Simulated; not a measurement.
## MnPd: parallel and opposed starts

Wanted: the moments of MnPd and the energy of each order that was tried.

Method: PBE; plane-wave spin-polarised DFT, collinear, default PAW files, self-consistent single point.

### Step 1. Starting point

Symmetry: P4/mmm, No. 123, tetragonal system. The conventional cell has a = 2.877 Å, b = 2.877 Å, c = 3.585 Å, α = 90.00°, β = 90.00°, γ = 90.00°. Nearest to Mn lie 8 Pd at 2.71 Å and 4 Mn at 2.88 Å. Nearest to Pd lie 8 Mn at 2.71 Å and 4 Pd at 2.88 Å. Farther neighbours are not listed.

### Step 2. Order 1, typed as ferro +

The first start has every moment pointing the same way.

The input, input.yaml:

```yaml
crystal:
  lattice:
    - [2.877, 0.0, 0.0]
    - [0.0, 2.877, 0.0]
    - [0.0, 0.0, 3.585]
  atoms:
    - { symbol: Mn, position: [0.0, 0.0, 0.0], spin: 3.5 }
    - { symbol: Pd, position: [0.5, 0.5, 0.5] }
magnetization:
  spin_polarized: true
kpoints:
  mp_grid: { grid: [14, 14, 10] }
hamiltonian:
  xc: pbe
scf:
  occupations: { method: fermi_dirac, width: 0.1 }
  lower_state_search: "off"
checkpoint:
  write: ground.run
  compress: false
  write_wavefunctions: false
  write_every: 100000
```

The run is started by

```console
$ dft run input.yaml --threads 2 --pin off --max-ram 5120MiB --backend cpu --events-out ev --progress --plain --runs-dir out
```

Numbers of over 12 decimals in the logs are rounded to 6 here.

What it wrote:

```text
Engine: dft, x86_64-unknown-linux-gnu
Pseudopotentials: kind: paw
Pseudopotential: Mn, paw, valence charge 15, recommended cutoff 420 eV (normal), Mn.paw
Pseudopotential: Pd, paw, valence charge 18, recommended cutoff 420 eV (normal), Pd.paw
Functional definition: PBE
  parameter kappa = 0.804
  parameter beta = 0.066725
  exchange = pbe_x(kappa = kappa, mu = beta*pi^2/3)
  correlation = pbe_c(beta = beta)
Crystal: 2 atoms, lattice volume = 29.674 Å³
Basis set: ecut = 420 eV, 575 PW (Γ)
Bands: 23, of which v1, the nominal top of the filled ones, is band 17 counted from 1 (16 counted from 0)
Symmetry: 16 space group operations
Space group: P4/mmm (ITA 123), of the structure as read, at distance tolerance 3.1e-5 Å
Magnetic group: BNS 123.339 (UNI 999), of the structure as read, at distance tolerance 3.1e-5 Å
k-points: 216 of 1960
Non-local potential: Mn, projectors of the file, l = 0: 3, l = 1: 2, l = 2: 3, l = 3: 1
Non-local potential: Pd, projectors of the file, l = 0: 2, l = 1: 2, l = 2: 2, l = 3: 1
PAW form: soft (Blöchl's): semilocal exchange-correlation on the pseudo side does not see the compensation charge
PAW one-centre angular grid: Mn, 590 points (default); XC on 64 Gauss nodes
PAW one-centre angular grid: Pd, 590 points (default); XC on 64 Gauss nodes
Initial density: superposition of atomic densities (chi_scale 0.1, normalization cell)
Starting moments: Σ|m| = 3.5 μB on 1 of 2 sites
Initial wavefunctions: pseudopotential atomic-orbital guess
Functional: x = pbe(κ = 0.804, μ = 0.219515), c = pbe(β = 0.066725)
SCF iter   1: F=—  HF=-10879.030374 eV  |F-HF|=—  |Δ(HF+E_count)|=         —  Δρ=3.51e-1 (↑1.98e-1 ↓3.51e-1)  dr2=1.24e2  dr2_m=3.32e0  M=1.554 μB ∫|m|=1.693 μB  β_m=0.30  ethr=3.10e-3  ⟨swp⟩=4.6  Hψ=37923  notcnv=0
preconditioner: auto → none  [metal: Δε(μ)=0.006 eV  Ē_g=8.392 eV  σ=0.100 eV  W_gap=0.01  n_scr=6 (ndim 8)  ℏωp=28.1 eV  f_vac=0.000  D(μ)=3.28/eV (n_scr^D=40)  sad-step TF]
SCF iter   2: F=—  HF=-10874.841294 eV  |F-HF|=—  |Δ(HF+E_count)|=    4.19e0  Δρ=1.92e-1 (↑1.92e-1 ↓1.11e-1)  dr2=2.41e1  dr2_m=5.10e-1  M=3.122 μB ∫|m|=3.154 μB  β_m=0.30  ethr=3.10e-3  ⟨swp⟩=4.0  Hψ=26764  notcnv=0  defer=57
SCF iter   3: F=—  HF=-10872.034301 eV  |F-HF|=—  |Δ(HF+E_count)|=    2.81e0  Δρ=6.84e-2 (↑4.42e-2 ↓6.84e-2)  dr2=1.72e0  dr2_m=4.88e-1  M=4.160 μB ∫|m|=4.185 μB  β_m=0.30  ethr=3.10e-3  ⟨swp⟩=3.4  Hψ=24936  notcnv=0  defer=120
SCF iter   4: F=—  HF=-10871.928403 eV  |F-HF|=—  |Δ(HF+E_count)|=   1.06e-1  Δρ=4.68e-2 (↑3.06e-2 ↓4.68e-2)  dr2=3.61e-1  dr2_m=3.34e-1  M=4.218 μB ∫|m|=4.255 μB  β_m=0.30  ethr=3.10e-3  ⟨swp⟩=2.1  Hψ=15614  notcnv=0  defer=80
SCF iter   5: F=—  HF=-10871.946404 eV  |F-HF|=—  |Δ(HF+E_count)|=   1.80e-2  Δρ=2.92e-2 (↑2.86e-2 ↓2.92e-2)  dr2=9.42e-3  dr2_m=2.23e-1  M=4.245 μB ∫|m|=4.295 μB  β_m=0.30  ethr=1.09e-3  ⟨swp⟩=2.8  Hψ=17171  notcnv=0  defer=77
Mixer restart at iter 5: flushing history
spin-set hold released at iteration 5 (the charge has settled, or the pull on large starting moments outlasts its swing): the magnetisation degrees of freedom join the quasi-Newton model from the next iteration; the mixer history was flushed
SCF iter   6: F=—  HF=-10871.972210 eV  |F-HF|=—  |Δ(HF+E_count)|=   2.58e-2  Δρ=2.35e-2 (↑2.17e-2 ↓2.35e-2)  dr2=9.69e-3  dr2_m=1.37e-1  M=4.276 μB ∫|m|=4.334 μB  β_m=0.65  ethr=2.85e-5  ⟨swp⟩=1.7  Hψ=14245  notcnv=0  defer=73
SCF iter   7: F=—  HF=-10872.280045 eV  |F-HF|=—  |Δ(HF+E_count)|=   3.08e-1  Δρ=4.83e-2 (↑3.13e-2 ↓4.83e-2)  dr2=2.54e0  dr2_m=2.46e-2  M=4.256 μB ∫|m|=4.355 μB  β_m=0.31  ethr=2.85e-5  ⟨swp⟩=3.1  Hψ=22900  notcnv=0  defer=74  recentre
SCF iter   8: F=—  HF=-10872.008175 eV  |F-HF|=—  |Δ(HF+E_count)|=   2.72e-1  Δρ=5.35e-3 (↑3.53e-3 ↓5.35e-3)  dr2=1.32e-3  dr2_m=5.29e-3  M=4.332 μB ∫|m|=4.416 μB  β_m=0.34  ethr=2.85e-5  ⟨swp⟩=2.8  Hψ=23694  notcnv=0  defer=73
SCF iter   9: F=—  HF=-10872.009644 eV  |F-HF|=—  |Δ(HF+E_count)|=   1.47e-3  Δρ=7.52e-4 (↑5.69e-4 ↓7.52e-4)  dr2=9.19e-5  dr2_m=7.58e-5  M=4.344 μB ∫|m|=4.437 μB  β_m=0.56  ethr=4.00e-6  ⟨swp⟩=2.0  Hψ=13709  notcnv=0  defer=72
SCF iter  10: F=—  HF=-10872.009746 eV  |F-HF|=—  |Δ(HF+E_count)|=   1.03e-4  Δρ=2.81e-4 (↑2.81e-4 ↓2.62e-4)  dr2=2.24e-5  dr2_m=1.11e-5  M=4.344 μB ∫|m|=4.438 μB  β_m=0.70  ethr=2.79e-7  ⟨swp⟩=2.2  Hψ=13126  notcnv=0  defer=72
SCF iter  11: F=—  HF=-10872.009774 eV  |F-HF|=—  |Δ(HF+E_count)|=   2.75e-5  Δρ=8.25e-5 (↑4.75e-5 ↓8.25e-5)  dr2=6.00e-6  dr2_m=3.13e-7  M=4.343 μB ∫|m|=4.439 μB  β_m=0.71  ethr=6.79e-8  ⟨swp⟩=2.6  Hψ=17058  notcnv=0  defer=72
SCF iter  12: F=—  HF=-10872.009773 eV  |F-HF|=—  |Δ(HF+E_count)|=   2.32e-7  Δρ=3.17e-5 (↑1.07e-5 ↓3.17e-5)  dr2=4.99e-7  dr2_m=6.21e-8  M=4.343 μB ∫|m|=4.440 μB  β_m=0.81  ethr=1.82e-8  ⟨swp⟩=1.0  Hψ=9872  notcnv=0  defer=72
SCF iter  13: F=-10872.009773 eV  HF=-10872.009773 eV  |F-HF|=3.59e-9  |Δ(HF+E_count)|=   1.09e-8  Δρ=4.34e-6 (↑3.70e-6 ↓4.34e-6)  dr2=7.53e-10  dr2_m=4.26e-9  M=4.343 μB ∫|m|=4.440 μB  ethr=3.03e-10  ⟨swp⟩=2.3  Hψ=19134  notcnv=0
SCF 1 converged in 13 iterations: F = -10872.009773 eV  dr2 = 7.53e-10
  greatest PAW one-centre occupation: 1.002 electrons in one spin orbital (limit 2), on the Mn atom at site 0 (counted from 0), in its partial waves of l = 1
SCF converged after 13 iterations
Magnetization: 4.3432 μB (18.6716 up, 14.3284 down)
Absolute magnetization: 4.4400 μB (∫|ρ↑−ρ↓|, with the PAW one-centre terms)
Spin contamination: 0.0926 ħ² per cell (⟨S²⟩ above its minimum at these occupations)
Per-site moments (μB) at R_I (Å): [(3.879380, 1.118447), (0.358742, 1.118447)]
Free energy (F): -10872.009773 eV
Harris-Foulkes:  -10872.009773 eV  (|F-HF|=3.59e-9)
Internal energy: -10871.977531 eV  (E = F + TS)
E sigma→0 (E₀):  -10871.993652 eV
Entropy (-TS):   -0.032242 eV (-16.121 meV/atom)
Fermi energy:    17.459692 eV
--- Per-component energies (eV) ---
  E_band       = -390.988687
  E_kinetic    = 814.472541
  E_local      = -3695.129927  (includes V_loc(G=0)·N_el)
  E_nonlocal   = 464.791200
  E_hartree    = 1507.167201
  E_xc         = -281.283973
  E_vxc        = -355.658344  (∫ρ·V_xc dr)
  E_paw        = -5054.106444  (= ΣΔE_a)
  E_vpaw       = -633.799967  (= ΣTr[D̂ρ^β])
  E_aug_tail   = 0.000195  (compensation charges beyond the density's cutoff)
  E_ewald      = -4627.888324
  E_smearing   = -0.032242  (= −TS)
  E_closure    = 0.000000  (closes the sum)
  Σ components = -10872.009773   (vs F -10872.009773, Δ=0.00e0)
```

The job ended after 7 s (2 threads of Intel Xeon Platinum 8488C (Sapphire Rapids), shared host; peak memory 0.51 GiB; 12 s of CPU time).

Site moment by atom:

| atom | site moment (μB) |
| --- | --- |
| Mn1 | 3.88 |
| Pd2 | 0.36 |

The run ends ferromagnetic, with moments up to 3.88 μB.

### Step 3. Start 2: antiferro q=(1/2,1/2,1/2) +−

Wavevectors q are in fractions of the reciprocal vectors of the first cell as typed.

Opposed moments come next.

This order needs a doubled cell of 4 atoms.

input.yaml, the sections that differ from step 2:

```yaml
crystal:
  lattice:
    - [5.754, 0.0, 0.0]
    - [2.877, 2.877, 0.0]
    - [2.877, 0.0, 3.585]
  atoms:
    - { symbol: Mn, position: [0.0, 0.0, 0.0], spin: 3.5 }
    - { symbol: Mn, position: [0.5, 0.0, 0.0], spin: -3.5 }
    - { symbol: Pd, position: [0.75, 0.5, 0.5] }
    - { symbol: Pd, position: [0.25, 0.5, 0.5] }
kpoints:
  mp_grid: { grid: [13, 13, 13] }
# magnetization, hamiltonian, scf, checkpoint: as in step 2
```

What it wrote:

```text
[...]
Crystal: 4 atoms, lattice volume = 59.347 Å³
Basis set: ecut = 420 eV, 1175 PW (Γ)
Bands: 44, of which v1, the nominal top of the filled ones, is band 33 counted from 1 (32 counted from 0)
Symmetry: 16 space group operations
[...]
k-points: 196 of 2197
[...]
Starting moments: Σ|m| = 7 μB on 2 of 4 sites
Starting magnetic order: antiferromagnet; a translation exchanges its spin sublattices: spin-degenerate at every k-point
[...]
SCF iter   1: F=—  HF=-21757.892180 eV  |F-HF|=—  |Δ(HF+E_count)|=         —  Δρ=2.83e-1 (↑2.83e-1 ↓2.83e-1)  dr2=2.46e2  dr2_m=6.40e0  M=0.000 μB ∫|m|=3.314 μB  β_m=0.30  ethr=3.10e-3  ⟨swp⟩=5.2  Hψ=27202  notcnv=0  defer=118
[...]
spin=Collinear: Kerker preconditioning applied to the charge; magnetization (m = ρ↑ − ρ↓) channel mixes plain (no charge-response kernel on spin).
SCF iter   2: F=—  HF=-21750.375402 eV  |F-HF|=—  |Δ(HF+E_count)|=    7.52e0  Δρ=1.55e-1 (↑1.55e-1 ↓1.55e-1)  dr2=4.67e1  dr2_m=8.98e-1  M=0.000 μB ∫|m|=6.192 μB  β_m=0.30  ethr=3.10e-3  ⟨swp⟩=4.0  Hψ=22257  notcnv=0  defer=238
[...]
SCF iter  14: F=-21744.371374 eV  HF=-21744.371374 eV  |F-HF|=5.93e-9  |Δ(HF+E_count)|=   1.68e-7  Δρ=1.82e-6 (↑1.82e-6 ↓1.82e-6)  dr2=6.95e-9  dr2_m=4.19e-10  M=0.000 μB ∫|m|=8.096 μB  ethr=5.33e-11  ⟨swp⟩=1.2  Hψ=24174  notcnv=0
SCF 1 converged in 14 iterations: F = -21744.371374 eV  dr2 = 6.95e-9
[...]
SCF converged after 14 iterations
an eigenvalue changed by more than its tolerance at an iteration that met the thresholds in force, so the SCF went on 2 times, its first undamped step at iteration 12: the last check found none over its tolerance
Magnetization: 0.0000 μB (33.0000 up, 33.0000 down)
Absolute magnetization: 8.1220 μB (∫|ρ↑−ρ↓|, with the PAW one-centre terms)
[...]
Per-site moments (μB) at R_I (Å): [(3.819557, 1.118447), (-3.819557, 1.118447), (-5.5405756501968216e-17, 1.118447), (5.540575650196809e-17, 1.118447)]
Free energy (F): -21744.371374 eV
[...]
Internal energy: -21744.316146 eV  (E = F + TS)
E sigma→0 (E₀):  -21744.343760 eV
Entropy (-TS):   -0.055228 eV (-13.807 meV/atom)
Fermi energy:    17.410043 eV
[...]
```

The job ended after 16 s (2 threads; peak memory 0.84 GiB).

Site moment by atom:

| atom | site moment (μB) |
| --- | --- |
| Mn1 | 3.82 |
| Mn2 | -3.82 |
| Pd3 | 0.00 |
| Pd4 | 0.00 |

The run ends antiferromagnetic, with moments up to 3.82 μB, 88.0 meV an atom below the first run in free energy.

### Step 4. Start 3: antiferro q=(1/2,1/2,0) +−

A self-consistent run from these starting moments shows which magnetic state they lead to.

This order needs a doubled cell of 4 atoms.

This run holds the same structure in another cell (c 4.597 → 3.585 Å, α 63.7 → 90.0°, β 51.3 → 90.0°).

input.yaml, the sections that differ from step 3:

```yaml
crystal:
  lattice:
    - [5.754, 0.0, 0.0]
    - [2.877, 2.877, 0.0]
    - [0.0, 0.0, 3.585]
  atoms:
    - { symbol: Mn, position: [0.0, 0.0, 0.0], spin: 3.5 }
    - { symbol: Mn, position: [0.5, 0.0, 0.0], spin: -3.5 }
    - { symbol: Pd, position: [0.0, 0.5, 0.5] }
    - { symbol: Pd, position: [0.5, 0.5, 0.5] }
kpoints:
  mp_grid: { grid: [7, 14, 10] }
# magnetization, hamiltonian, scf, checkpoint: as in step 3
```

What it wrote:

```text
[...]
Crystal: 4 atoms, lattice volume = 59.347 Å³
Basis set: ecut = 420 eV, 1163 PW (Γ)
Bands: 44, of which v1, the nominal top of the filled ones, is band 33 counted from 1 (32 counted from 0)
Symmetry: 16 space group operations
[...]
k-points: 120 of 980
[...]
Starting moments: Σ|m| = 7 μB on 2 of 4 sites
[...]
Absolute magnetization: 8.1978 μB (∫|ρ↑−ρ↓|, with the PAW one-centre terms)
[...]
Per-site moments (μB) at R_I (Å): [(3.834240, 1.118447), (-3.834240, 1.118447), (2.1526234139263376e-16, 1.118447), (-1.6526524174452373e-16, 1.118447)]
Free energy (F): -21744.553354 eV
[...]
Internal energy: -21744.520670 eV  (E = F + TS)
E sigma→0 (E₀):  -21744.537012 eV
Entropy (-TS):   -0.032684 eV (-8.171 meV/atom)
Fermi energy:    17.835666 eV
[...]
[key lines of the parts left out:]
SCF converged after 12 iterations
Magnetization: 0.0000 μB (33.0000 up, 33.0000 down)
```

Elapsed: 9 s, on 2 threads; peak memory 0.67 GiB.

Site moment by atom:

| atom | site moment (μB) |
| --- | --- |
| Mn1 | 3.83 |
| Mn2 | -3.83 |
| Pd3 | 0.00 |
| Pd4 | 0.00 |

The run ends antiferromagnetic, with moments up to 3.83 μB, 133 meV an atom below the first run in free energy.

### Step 5. Order 4, typed as antiferro q=(0,1/2,1/2) +−

A self-consistent run from these starting moments shows which magnetic state they lead to.

This order needs a doubled cell of 4 atoms.

This run holds the same structure in another cell (a 5.754 → 2.877 Å, b 4.069 → 5.754 Å, c 3.585 → 4.597 Å, α 90.0 → 51.3°, γ 45.0 → 90.0°).

input.yaml, the sections that differ from step 4:

```yaml
crystal:
  lattice:
    - [2.877, 0.0, 0.0]
    - [0.0, 5.754, 0.0]
    - [0.0, 2.877, 3.585]
  atoms:
    - { symbol: Mn, position: [0.0, 0.0, 0.0], spin: 3.5 }
    - { symbol: Mn, position: [0.0, 0.5, 0.0], spin: -3.5 }
    - { symbol: Pd, position: [0.5, 0.0, 0.5] }
    - { symbol: Pd, position: [0.5, 0.5, 0.5] }
kpoints:
  mp_grid: { grid: [13, 10, 10] }
# magnetization, hamiltonian, scf, checkpoint: as in step 4
```

What it wrote:

```text
[...]
Crystal: 4 atoms, lattice volume = 59.347 Å³
Basis set: ecut = 420 eV, 1155 PW (Γ)
Bands: 44, of which v1, the nominal top of the filled ones, is band 33 counted from 1 (32 counted from 0)
Symmetry: 8 space group operations
[...]
k-points: 217 of 1300
[...]
Starting moments: Σ|m| = 7 μB on 2 of 4 sites
[...]
Absolute magnetization: 8.2535 μB (∫|ρ↑−ρ↓|, with the PAW one-centre terms)
[...]
Per-site moments (μB) at R_I (Å): [(3.848012, 1.118447), (-3.848012, 1.118447), (-1.1408880694616525e-16, 1.118447), (1.7020806079476327e-16, 1.118447)]
Free energy (F): -21744.054643 eV
[...]
Internal energy: -21743.964619 eV  (E = F + TS)
E sigma→0 (E₀):  -21744.009631 eV
Entropy (-TS):   -0.090024 eV (-22.506 meV/atom)
Fermi energy:    17.577842 eV
[...]
[key lines of the parts left out:]
SCF converged after 13 iterations
Magnetization: 0.0000 μB (33.0000 up, 33.0000 down)
```

Run time: 12 s. Hardware: 2 threads; peak memory 0.86 GiB.

The run ends antiferromagnetic, with moments up to 3.85 μB, 8.77 meV an atom below the first run in free energy.

(Part 1 of 2 ends here.)

[Logs and program files are shortened in this print: banners, set-up blocks, solver, clock and traceback lines can be left out without a mark of their own.]

[Logs are printed without paths, hosts, clocks, repeated set-up lines and the standing remarks that a program may print on its own settings, such as how far it seeks lower states.]

[Hosts, paths, dates, database ids (printed as entryN), source tags and the programs' standing remarks are cut or masked in the printed files.]

[Where a cell is said to come from a database of computed structures, the database is the Materials Project.]
